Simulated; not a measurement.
## linear Au chain: one chain at several levels of theory

How many channels does the linear Au chain carry, and how sure is the answer?

The experiment to be reproduced. Gold chains pulled in break junctions under cryogenic vacuum at 4.2 K show an interatomic distance of 2.5 ± 0.2 Å and a conductance peak at 1 G0 (as cited by Thijssen et al., Phys. Rev. Lett. (2006), arXiv:cond-mat/0509376).

Main program and level: unnamed code; DFT PBE, plane waves, PAW; relaxation of a chain's period, in the first sound run; inputs show where later runs differ.

### 1. Starting point

The cell holds 1 atom: 1 Au. Its edges and angles: a = 7.500 Å, b = 7.500 Å, c = 2.530 Å, α = 90.0°, β = 90.0°, γ = 90.0°. Vacuum lies along a and b. The structure's axis is c.

### 2. Relaxing the period, level PBE, cutoff 420 eV

Band widths follow the bond lengths, so the chain is relaxed first. The atoms and the third cell vector are free; the box across stays fixed as vacuum. Moments are seeded so that a magnetic state can form if it lies lower. A Fermi-Dirac smearing is set since the result may be a metal. The pressure printed is a third of the stress's trace over the whole box, vacuum included; only the stress along the axis is relaxed.

input.yaml

```yaml
crystal:
  lattice:
    - [7.5, 0.0, 0.0]
    - [0.0, 7.5, 0.0]
    - [0.0, 0.0, 2.5296]
  atoms:
    - { symbol: Au, position: [0.5, 0.5, 0.0], spin: 0.5 }
magnetization:
  spin_polarized: true
kpoints:
  mp_grid: { grid: [1, 1, 32] }
scf:
  occupations: { method: fermi_dirac, width: 0.05 }
hamiltonian:
  xc: pbe
relax:
  cell: { fix: [a, b, alpha, beta, gamma] }
  max_steps: 60
```

Started as:

```bash
$ dft run input.yaml --threads 4 --pin off --max-ram 8192MiB --backend cpu --events-out ev --progress --plain --runs-dir out
```

Numbers of over 12 decimals in the logs are rounded to 6 here.

Output:

```text
Engine: dft, aarch64-unknown-linux-gnu
Pseudopotentials: kind: paw
Pseudopotential: Au, paw, valence charge 19, recommended cutoff 420 eV (normal), Au.paw
Functional definition: PBE
  parameter kappa = 0.804
  parameter beta = 0.066725
  exchange = pbe_x(kappa = kappa, mu = beta*pi^2/3)
  correlation = pbe_c(beta = beta)
Crystal: 1 atoms, lattice volume = 142.290 Å³
Basis set: ecut = 420 eV, 2777 PW (Γ), exchange–correlation on 108×108×36 points (8 copies of the dense FFT grid, shifted against one another)
Bands: 14, of which v1, the nominal top of the filled ones, is band 10 counted from 1 (9 counted from 0)
Symmetry: 16 space group operations
Space group: P4/mmm (ITA 123), of the structure as read, at distance tolerance 5.2e-5 Å
Magnetic group: BNS 123.339 (UNI 999), of the structure as read, at distance tolerance 5.2e-5 Å
k-points: 17 of 32
Non-local potential: Au, projectors of the file, l = 0: 3, l = 1: 2, l = 2: 2, l = 3: 1
PAW form: soft (Blöchl's): semilocal exchange-correlation on the pseudo side does not see the compensation charge
PAW one-centre angular grid: Au, 590 points (default); XC on 64 Gauss nodes
Initial density: superposition of atomic densities (neutral atoms: chi_scale 0, normalization atom)
Starting moments: Σ|m| = 0.5 μB on 1 of 1 site
Initial wavefunctions: pseudopotential atomic-orbital guess
Functional: x = pbe(κ = 0.804, μ = 0.219515), c = pbe(β = 0.066725)
SCF iter   1: F=—  HF=-13147.974112 eV  |F-HF|=—  |Δ(HF+E_count)|=         —  Δρ=1.48e-2 (↑1.48e-2 ↓8.92e-3)  dr2=6.57e-1  dr2_m=5.57e-2  M=0.253 μB ∫|m|=0.256 μB  β_m=0.30  ethr=3.10e-3  ⟨swp⟩=5.5  Hψ=2482  notcnv=0
preconditioner: auto → LDOS  [metal: Δε(μ)=0.095 eV  Ē_g=7.935 eV  σ=0.050 eV  W_gap=0.42  n_scr=20 (ndim 8)  ℏωp=10.3 eV  f_vac=0.721  D(μ)=1.52/eV (n_scr^D=8)]
spin=Collinear: LDOS preconditioning applied to the charge; magnetization (m = ρ↑ − ρ↓) channel mixes plain (no charge-response kernel on spin).
SCF iter   2: F=—  HF=-13147.871951 eV  |F-HF|=—  |Δ(HF+E_count)|=   1.02e-1  Δρ=9.29e-3 (↑9.29e-3 ↓5.54e-3)  dr2=1.89e-1  dr2_m=3.66e-2  M=0.183 μB ∫|m|=0.198 μB  β_m=0.30  ethr=3.10e-3  ⟨swp⟩=2.0  Hψ=862  notcnv=0  defer=10
preconditioner: auto → Resta (q_TF=auto, 1.951 Å⁻¹)  ε∞=2.6  [insulator: Δε(μ)=0.150 eV  Ē_g=8.141 eV  σ=0.050 eV  W_gap=0.63  n_scr=20 (ndim 8)  ℏωp=10.3 eV  f_vac=0.725  D(μ)=1.09/eV (n_scr^D=4)  ε∞_Penn≈2.6  vacuum switching on, ρ_ref=4.8e-3 e/Å³]
spin=Collinear: Resta preconditioning applied to the charge; magnetization (m = ρ↑ − ρ↓) channel mixes plain (no charge-response kernel on spin).
SCF iter   3: F=—  HF=-13147.831821 eV  |F-HF|=—  |Δ(HF+E_count)|=   4.01e-2  Δρ=5.22e-3 (↑4.21e-3 ↓5.22e-3)  dr2=7.69e-3  dr2_m=2.58e-2  M=0.155 μB ∫|m|=0.157 μB  β_m=0.30  ethr=9.96e-4  ⟨swp⟩=2.1  Hψ=800  notcnv=0  defer=10
SCF iter   4: F=—  HF=-13147.842775 eV  |F-HF|=—  |Δ(HF+E_count)|=   1.10e-2  Δρ=3.61e-3 (↑3.61e-3 ↓3.07e-3)  dr2=6.53e-4  dr2_m=1.44e-2  M=0.144 μB ∫|m|=0.145 μB  β_m=0.30  ethr=4.05e-5  ⟨swp⟩=2.0  Hψ=1083  notcnv=0  defer=10
SCF iter   5: F=—  HF=-13147.844263 eV  |F-HF|=—  |Δ(HF+E_count)|=   1.49e-3  Δρ=2.66e-3 (↑2.55e-3 ↓2.66e-3)  dr2=2.42e-4  dr2_m=8.73e-3  M=0.131 μB ∫|m|=0.132 μB  β_m=0.30  ethr=3.44e-6  ⟨swp⟩=2.6  Hψ=842  notcnv=0  defer=10
SCF iter   6: F=—  HF=-13147.845449 eV  |F-HF|=—  |Δ(HF+E_count)|=   1.19e-3  Δρ=2.04e-3 (↑2.04e-3 ↓1.79e-3)  dr2=1.77e-4  dr2_m=4.78e-3  M=0.126 μB ∫|m|=0.126 μB  β_m=0.30  ethr=1.27e-6  ⟨swp⟩=2.1  Hψ=797  notcnv=0  defer=10
SCF iter   7: F=—  HF=-13147.846045 eV  |F-HF|=—  |Δ(HF+E_count)|=   5.96e-4  Δρ=1.64e-3 (↑1.48e-3 ↓1.64e-3)  dr2=7.27e-5  dr2_m=3.16e-3  M=0.114 μB ∫|m|=0.115 μB  β_m=0.30  ethr=9.31e-7  ⟨swp⟩=2.0  Hψ=657  notcnv=0  defer=10
Mixer restart at iter 7: flushing history
spin-set hold released at iteration 7 (site moments contracting): the magnetisation degrees of freedom join the quasi-Newton model from the next iteration; the mixer history was flushed
SCF iter   8: F=—  HF=-13147.846448 eV  |F-HF|=—  |Δ(HF+E_count)|=   4.03e-4  Δρ=1.26e-3 (↑1.19e-3 ↓1.26e-3)  dr2=1.75e-5  dr2_m=1.94e-3  M=0.108 μB ∫|m|=0.108 μB  β_m=0.63  ethr=3.82e-7  ⟨swp⟩=1.5  Hψ=560  notcnv=0  defer=10
SCF iter   9: F=—  HF=-13147.847312 eV  |F-HF|=—  |Δ(HF+E_count)|=   8.64e-4  Δρ=5.13e-4 (↑2.62e-4 ↓5.13e-4)  dr2=1.32e-4  dr2_m=1.88e-4  M=0.074 μB ∫|m|=0.074 μB  β_m=0.64  ethr=9.23e-8  ⟨swp⟩=2.6  Hψ=965  notcnv=0  defer=10
SCF iter  10: F=—  HF=-13147.847392 eV  |F-HF|=—  |Δ(HF+E_count)|=   8.02e-5  Δρ=2.74e-4 (↑2.74e-4 ↓2.35e-4)  dr2=6.50e-6  dr2_m=8.36e-5  M=0.064 μB ∫|m|=0.065 μB  β_m=0.82  ethr=9.23e-8  ⟨swp⟩=2.1  Hψ=801  notcnv=0  defer=10
SCF iter  11: F=—  HF=-13147.847484 eV  |F-HF|=—  |Δ(HF+E_count)|=   9.23e-5  Δρ=1.93e-4 (↑1.13e-4 ↓1.93e-4)  dr2=1.59e-5  dr2_m=2.93e-5  M=0.044 μB ∫|m|=0.044 μB  β_m=0.91  ethr=3.42e-8  ⟨swp⟩=2.5  Hψ=835  notcnv=0  defer=10
SCF iter  12: F=—  HF=-13147.847556 eV  |F-HF|=—  |Δ(HF+E_count)|=   7.18e-5  Δρ=7.52e-5 (↑7.52e-5 ↓3.74e-5)  dr2=2.08e-6  dr2_m=4.04e-6  M=0.018 μB ∫|m|=0.018 μB  β_m=0.95  ethr=3.42e-8  ⟨swp⟩=2.6  Hψ=874  notcnv=0  defer=10
SCF iter  13: F=—  HF=-13147.847568 eV  |F-HF|=—  |Δ(HF+E_count)|=   1.14e-5  Δρ=3.20e-5 (↑3.20e-5 ↓1.02e-5)  dr2=7.54e-7  dr2_m=5.54e-7  M=0.007 μB ∫|m|=0.007 μB  β_m=0.98  ethr=1.10e-8  ⟨swp⟩=2.1  Hψ=806  notcnv=0  defer=10
SCF iter  14: F=—  HF=-13147.847569 eV  |F-HF|=—  |Δ(HF+E_count)|=   1.67e-6  Δρ=1.78e-6 (↑1.78e-6 ↓1.63e-6)  dr2=1.40e-8  dr2_m=1.68e-10  M=-0.000 μB ∫|m|=0.000 μB  β_m=0.99  ethr=5.26e-10  ⟨swp⟩=3.0  Hψ=1910  notcnv=0
SCF iter  15: F=—  HF=-13147.847569 eV  |F-HF|=—  |Δ(HF+E_count)|=   1.12e-8  Δρ=2.06e-6 (↑2.06e-6 ↓9.02e-7)  dr2=2.19e-9  dr2_m=2.68e-9  M=-0.000 μB ∫|m|=0.000 μB  β_m=0.93  ethr=7.35e-11  ⟨swp⟩=3.8  Hψ=1336  notcnv=0
SCF iter  16: F=—  HF=-13147.847569 eV  |F-HF|=—  |Δ(HF+E_count)|=   7.72e-9  Δρ=7.90e-7 (↑7.90e-7 ↓2.76e-7)  dr2=4.71e-10  dr2_m=3.34e-10  M=-0.000 μB ∫|m|=0.000 μB  β_m=0.97  ethr=1.15e-11  ⟨swp⟩=3.2  Hψ=1263  notcnv=0
SCF iter  17: F=-13147.847569 eV  HF=-13147.847569 eV  |F-HF|=1.82e-12  |Δ(HF+E_count)|=   1.06e-9  Δρ=1.07e-7 (↑1.07e-7 ↓4.08e-8)  dr2=9.50e-12  dr2_m=6.17e-12  M=-0.000 μB ∫|m|=0.000 μB  ethr=2.48e-12  ⟨swp⟩=3.0  Hψ=1138  notcnv=0
[...]
iter 6 did not close the SCF: its close was put off for a magnetic moment that had not settled (scf_convergence_deferred on its scf_iter line)
SCF iter   6: F=-13147.858037 eV  HF=-13147.858037 eV  |F-HF|=1.00e-9  |Δ(HF+E_count)|=   1.19e-8  Δρ=1.32e-6 (↑1.32e-6 ↓1.18e-6)  dr2=1.66e-10  dr2_m=1.98e-9  M=-0.000 μB ∫|m|=0.000 μB  β_m=0.92  ethr=9.80e-12  ⟨swp⟩=1.3  Hψ=1395  notcnv=0
SCF iter   7: F=-13147.858037 eV  HF=-13147.858037 eV  |F-HF|=1.04e-9  |Δ(HF+E_count)|=   3.73e-9  Δρ=3.90e-7 (↑3.83e-7 ↓3.90e-7)  dr2=9.17e-10  dr2_m=2.26e-12  M=-0.000 μB ∫|m|=0.000 μB  ethr=1.00e-12  ⟨swp⟩=1.0  Hψ=1565  notcnv=0
the starting moments were not kept: the SCF closed with an absolute magnetisation of 1.7e-6 μB, where they sum to 0.5 μB in size (1 site). That is at most 0.1 of that sum. Measured as dr2_m measures the in/out step, that magnetisation stands 1.9e-12 eV from none, at or under the dr2_threshold of 6.5e-8 eV: it is no larger than a step whose dr2_m would equal this threshold.
SCF 3 converged in 7 iterations: F = -13147.858037 eV  dr2 = 9.17e-10
relax step   3: F+E_penalty+E_count = -13147.85803720 eV  Δ(F+E_penalty+E_count) = -1.914e-4 eV  max|allowed force component| = 0.000e0 eV/Å  Δτ_max = 0.0000 Å  P = -0.053 GPa  Ω = 145.202 Å³  energy of the carried Pulay correction = -1.896e-4 eV  fix = [a, b, alpha, beta, gamma]  reactions: a -0.088, b -0.088 GPa  (7 SCF iters, dr2 threshold 6.49e-8 eV, accepted)
Initial wavefunctions: pseudopotential atomic-orbital guess (no wavefunctions were taken with the density)
iter 1 solved again at ethr=4.31e-7 eV; its pass at ethr=3.10e-3 eV (dr2=8.19e-5 eV) is discarded
SCF iter   1: F=—  HF=-13147.857285 eV  |F-HF|=—  |Δ(HF+E_count)|=         —  Δρ=4.42e-5 (↑4.42e-5 ↓4.41e-5)  dr2=6.79e-7  dr2_m=2.14e-12  M=-0.000 μB ∫|m|=0.000 μB  β_m=0.30  ethr=4.31e-7  ⟨swp⟩=3.0  Hψ=3906  notcnv=0
preconditioner: auto → LDOS  [metal: Δε(μ)=0.105 eV  Ē_g=8.262 eV  σ=0.050 eV  W_gap=0.48  n_scr=20 (ndim 8)  ℏωp=10.2 eV  f_vac=0.725  D(μ)=1.82/eV (n_scr^D=8)]
spin=Collinear: LDOS preconditioning applied to the charge; magnetization (m = ρ↑ − ρ↓) channel mixes plain (no charge-response kernel on spin).
SCF iter   2: F=—  HF=-13147.857679 eV  |F-HF|=—  |Δ(HF+E_count)|=   3.94e-4  Δρ=3.08e-5 (↑3.08e-5 ↓3.07e-5)  dr2=2.29e-7  dr2_m=1.29e-12  M=-0.000 μB ∫|m|=0.000 μB  β_m=0.52  ethr=3.58e-9  ⟨swp⟩=2.1  Hψ=662  notcnv=0
SCF iter   3: F=—  HF=-13147.858133 eV  |F-HF|=—  |Δ(HF+E_count)|=   4.54e-4  Δρ=7.44e-6 (↑7.44e-6 ↓7.43e-6)  dr2=6.57e-8  dr2_m=2.33e-13  M=-0.000 μB ∫|m|=0.000 μB  β_m=0.76  ethr=1.20e-9  ⟨swp⟩=3.1  Hψ=932  notcnv=0
SCF iter   4: F=—  HF=-13147.858183 eV  |F-HF|=—  |Δ(HF+E_count)|=   5.04e-5  Δρ=1.88e-6 (↑1.88e-6 ↓1.87e-6)  dr2=9.13e-9  dr2_m=9.18e-14  M=-0.000 μB ∫|m|=0.000 μB  β_m=0.79  ethr=3.46e-10  ⟨swp⟩=2.9  Hψ=904  notcnv=0
SCF iter   5: F=—  HF=-13147.858192 eV  |F-HF|=—  |Δ(HF+E_count)|=   9.24e-6  Δρ=3.62e-7 (↑3.54e-7 ↓3.62e-7)  dr2=1.30e-9  dr2_m=5.32e-14  M=-0.000 μB ∫|m|=0.000 μB  β_m=0.89  ethr=4.81e-11  ⟨swp⟩=2.6  Hψ=684  notcnv=0
SCF iter   6: F=—  HF=-13147.858192 eV  |F-HF|=—  |Δ(HF+E_count)|=   1.24e-7  Δρ=7.17e-8 (↑7.17e-8 ↓7.16e-8)  dr2=2.64e-11  dr2_m=2.76e-14  M=-0.000 μB ∫|m|=0.000 μB  β_m=0.89  ethr=6.82e-12  ⟨swp⟩=2.5  Hψ=654  notcnv=0
SCF iter   7: F=—  HF=-13147.858206 eV  |F-HF|=—  |Δ(HF+E_count)|=   1.36e-5  Δρ=3.11e-7 (↑3.06e-7 ↓3.11e-7)  dr2=1.95e-9  dr2_m=1.53e-14  M=-0.000 μB ∫|m|=0.000 μB  β_m=0.89  ethr=1.00e-12  ⟨swp⟩=8.5  Hψ=2294  notcnv=0
SCF iter   8: F=—  HF=-13147.858206 eV  |F-HF|=—  |Δ(HF+E_count)|=  2.36e-10  Δρ=3.15e-7 (↑3.10e-7 ↓3.15e-7)  dr2=2.01e-9  dr2_m=1.33e-14  M=-0.000 μB ∫|m|=0.000 μB  β_m=0.68  ethr=1.00e-12  ⟨swp⟩=1.3  Hψ=486  notcnv=0
SCF iter   9: F=—  HF=-13147.858206 eV  |F-HF|=—  |Δ(HF+E_count)|=   1.84e-9  Δρ=4.00e-7 (↑3.95e-7 ↓4.00e-7)  dr2=3.29e-9  dr2_m=9.87e-15  M=-0.000 μB ∫|m|=0.000 μB  β_m=0.47  ethr=1.00e-12  ⟨swp⟩=2.0  Hψ=584  notcnv=0
SCF iter  10: F=—  HF=-13147.858206 eV  |F-HF|=—  |Δ(HF+E_count)|=   3.75e-9  Δρ=1.72e-7 (↑1.65e-7 ↓1.72e-7)  dr2=5.90e-10  dr2_m=2.25e-14  M=-0.000 μB ∫|m|=0.000 μB  β_m=0.46  ethr=1.00e-12  ⟨swp⟩=2.1  Hψ=670  notcnv=0
SCF iter  11: F=-13147.858206 eV  HF=-13147.858206 eV  |F-HF|=9.09e-12  |Δ(HF+E_count)|=   1.27e-9  Δρ=1.51e-8 (↑1.51e-8 ↓1.09e-8)  dr2=7.90e-13  dr2_m=2.60e-14  M=-0.000 μB ∫|m|=0.000 μB  ethr=1.00e-12  ⟨swp⟩=4.2  Hψ=2098  notcnv=0
the starting moments were not kept: the SCF closed with an absolute magnetisation of 5.8e-7 μB, where they sum to 0.5 μB in size (1 site). That is at most 0.1 of that sum. Measured as dr2_m measures the in/out step, that magnetisation stands 2.2e-13 eV from none, at or under the dr2_threshold of 1.0e-11 eV: it is no larger than a step whose dr2_m would equal this threshold.
SCF 4 converged in 11 iterations: F = -13147.858206 eV  dr2 = 7.90e-13
relax step   4: F+E_penalty+E_count = -13147.85820603 eV  Δ(F+E_penalty+E_count) = -1.688e-4 eV  max|allowed force component| = 0.000e0 eV/Å  Δτ_max = 0.0000 Å  P = -0.054 GPa  Ω = 145.202 Å³  fix = [a, b, alpha, beta, gamma]  reactions: a -0.089, b -0.089 GPa  stress off target by 1.48e-2 GPa on what of the cell is left free  SCF on the basis re-selected at this cell (its energy is not comparable with the rows above)  (11 SCF iters)
basis re-selected at this cell: Δ(F+E_penalty+E_count) = -1.688e-4 eV, ΔP = -0.001 GPa vs the last step (what re-selecting the basis moved, of the pressure what is left beyond the Pulay correction that the steps carried, after the strain that the cell walked since its last selection, with what the two solves' SCF thresholds leave and, on support functions, any second-order correction that the steps lacked; it is no measure of the basis error at this ecutwfc). This SCF's stress stands 1.48e-2 GPa from its target on what of the cell is left free (relax.cell.stress_tol is 5.00e-2 GPa) and its largest allowed force component is 0.00e0 eV/Å (relax.f_tol is 1.00e-2 eV/Å): [rest of the remark cut]
SCF converged after 11 iterations
Magnetization: -0.0000 μB (9.5000 up, 9.5000 down)
Absolute magnetization: 0.0000 μB (∫|ρ↑−ρ↓|, with the PAW one-centre terms)
Spin contamination: 0.0000 ħ² per cell (⟨S²⟩ above its minimum at these occupations)
Per-site moments (μB) at R_I (Å): [(-5.342034957969225e-7, 1.064812)]
Free energy (F): -13147.858206 eV
Harris-Foulkes:  -13147.858206 eV  (|F-HF|=9.09e-12)
Internal energy: -13147.843030 eV  (E = F + TS)
E sigma→0 (E₀):  -13147.850618 eV
Entropy (-TS):   -0.015176 eV (-15.176 meV/atom)
Fermi energy:    -3.448506 eV
--- Per-component energies (eV) ---
  E_band       = -614.321973
  E_kinetic    = 605.894812
  E_local      = -5681.251274  (includes V_loc(G=0)·N_el)
  E_nonlocal   = 75.168273
  E_hartree    = 2511.116531
  E_xc         = -226.029105
  E_vxc        = -272.226662  (∫ρ·V_xc dr)
  E_paw        = -9708.031049  (= ΣΔE_a)
  E_vpaw       = -364.141559  (= ΣTr[D̂ρ^β])
  E_aug_tail   = 0.001445  (compensation charges beyond the density's cutoff)
  E_ewald      = -724.712662
  E_smearing   = -0.015176  (= −TS)
  E_closure    = 0.000000  (closes the sum)
  Σ components = -13147.858206   (vs F -13147.858206, Δ=0.00e0)
--- Forces (eV/Å), atoms counted from 1 ---
  atom   1  Au     0.00000000     0.00000000     0.00000000
  max |Σ_I F_I| component: 2.27e-28 eV/Å
--- Stress (GPa, compression-positive) ---
       -0.088906       0.000000       0.000000
        0.000000      -0.088906       0.000000
        0.000000       0.000000       0.014783
  P = ⅓ Tr σ = -0.0543 GPa (-0.543 kbar)
--- Relaxed structure (3 steps of the walk, 3 accepted, 1 SCFs on fresh bases) ---
  F+E_penalty+E_count = -13147.85820603 eV   max|allowed force component| = 0.000e0 eV/Å   (the final SCF, on the basis selected at the relaxed cell)
  cell:  # Å, volume = 145.2016 Å³
    - [7.5, 0.0, 0.0]
    - [0.0, 7.5, 0.0]
    - [0.0, 0.0, 2.581361]
  atoms:
    - { symbol: Au, position: [0.5, 0.5, 0.0] }
```

Wall time 6.3 s (4 threads of Arm Neoverse V2, shared host); peak memory 0.4 GiB; 22 s of CPU time.

Relaxation path:

```tsv
step	energy less that of the first step (eV)	largest force component (eV/Å)	pressure (GPa)	volume (Å³)
1	0.0000	0.0000	0.34	142.29
2	-0.0103	0.0000	-0.01	144.81
3	-0.0105	0.0000	-0.05	145.20
4*	-0.0106	0.0000	-0.05	145.20
```

Relaxation steps marked * repeat the geometry before them on a plane-wave basis chosen anew for their cell, so energy and pressure can jump there.

```tsv
cell as run	before	after	change
c (Å)	2.530	2.581	+2.0 %
```

The relaxed structure:

```cif
data_structure
_symmetry_space_group_name_H-M 'P 1'
_symmetry_Int_Tables_number 1
_cell_length_a 7.5000
_cell_length_b 7.5000
_cell_length_c 2.5814
_cell_angle_alpha 90.000
_cell_angle_beta 90.000
_cell_angle_gamma 90.000
_cell_volume 145.20
loop_
_atom_site_label
_atom_site_type_symbol
_atom_site_fract_x
_atom_site_fract_y
_atom_site_fract_z
_atom_site_occupancy
Au1 Au 0.50000 0.50000 0.00000 1
```

Numbers from this step:

```yaml
energy_at_zero_smearing: -13147.8506 eV
cell_length_along_the_wire: 2.581 Å
```

The cell's length comes to 2.581 Å with no moment.

(Continued in part 2 of 3.)

[Logs are printed without paths, hosts, clocks, repeated set-up lines and the standing remarks that a program may print on its own settings, such as how far it seeks lower states.]

[Hosts, paths, dates, database ids (printed as entryN), source tags and the programs' standing remarks are cut or masked in the printed files.]
